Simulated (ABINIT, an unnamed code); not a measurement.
Planning a run of the unnamed code on NaCoO2 (P6_3/mmc). The input:

```yaml
crystal:
  lattice:
    - [2.877190664, 0.0, 0.0]
    - [-1.438595332, 2.4917202065, 0.0]
    - [0.0, 0.0, 10.3898593]
  atoms:
    - { symbol: Na, position: [0.6666666667, 0.3333333333, 0.25] }
    - { symbol: Na, position: [0.3333333333, 0.6666666667, 0.75] }
    - { symbol: Co, position: [0.0, 0.0, 0.5] }
    - { symbol: Co, position: [0.0, 0.0, 0.0] }
    - { symbol: O, position: [0.3333333333, 0.6666666667, 0.40482104] }
    - { symbol: O, position: [0.6666666667, 0.3333333333, 0.59517896] }
    - { symbol: O, position: [0.6666666667, 0.3333333333, 0.90482104] }
    - { symbol: O, position: [0.3333333333, 0.6666666667, 0.09517896] }
kpoints:
  mp_grid: { grid: [9, 9, 2] }
hamiltonian:
  xc: lda
scf:
  occupations: { method: fixed }
dielectric: {}
```

```sh
dft run input.yaml --threads 4 --pin off --max-ram 7372MiB --backend cpu --events-out ev --progress --plain --runs-dir out
```

**Question.** How long will it take on 4 threads of Intel Xeon Platinum 8488C (Sapphire Rapids), shared host, and how much memory?

It took 37 s; on shared hardware allow 19 s to 74 s. Peak host memory was 1.3 GiB.

[Paths, hosts, dates, memory and timing lines, banners, echoed tables and standing remarks are left out of the program output.]

[Logs are printed without paths, hosts, clocks, repeated set-up lines and the standing remarks that a program may print on its own settings, such as how far it seeks lower states.]

[Runs of the session that timed out or met a known fault of the program may be left out.]

[Hosts, paths, dates, database ids (printed as entryN), source tags and the programs' standing remarks are cut or masked in the printed files.]

[G0W0 gaps are taken among the corrected bands and points alone; a level outside them can change the order at an edge.]

[Where the unnamed code stands beside ABINIT at settings called matched, ABINIT's density can come from a denser mesh and the files from another edition; pairs whose starting gaps differed by over 0.03 eV were left out, so agreement reads better than it is.]
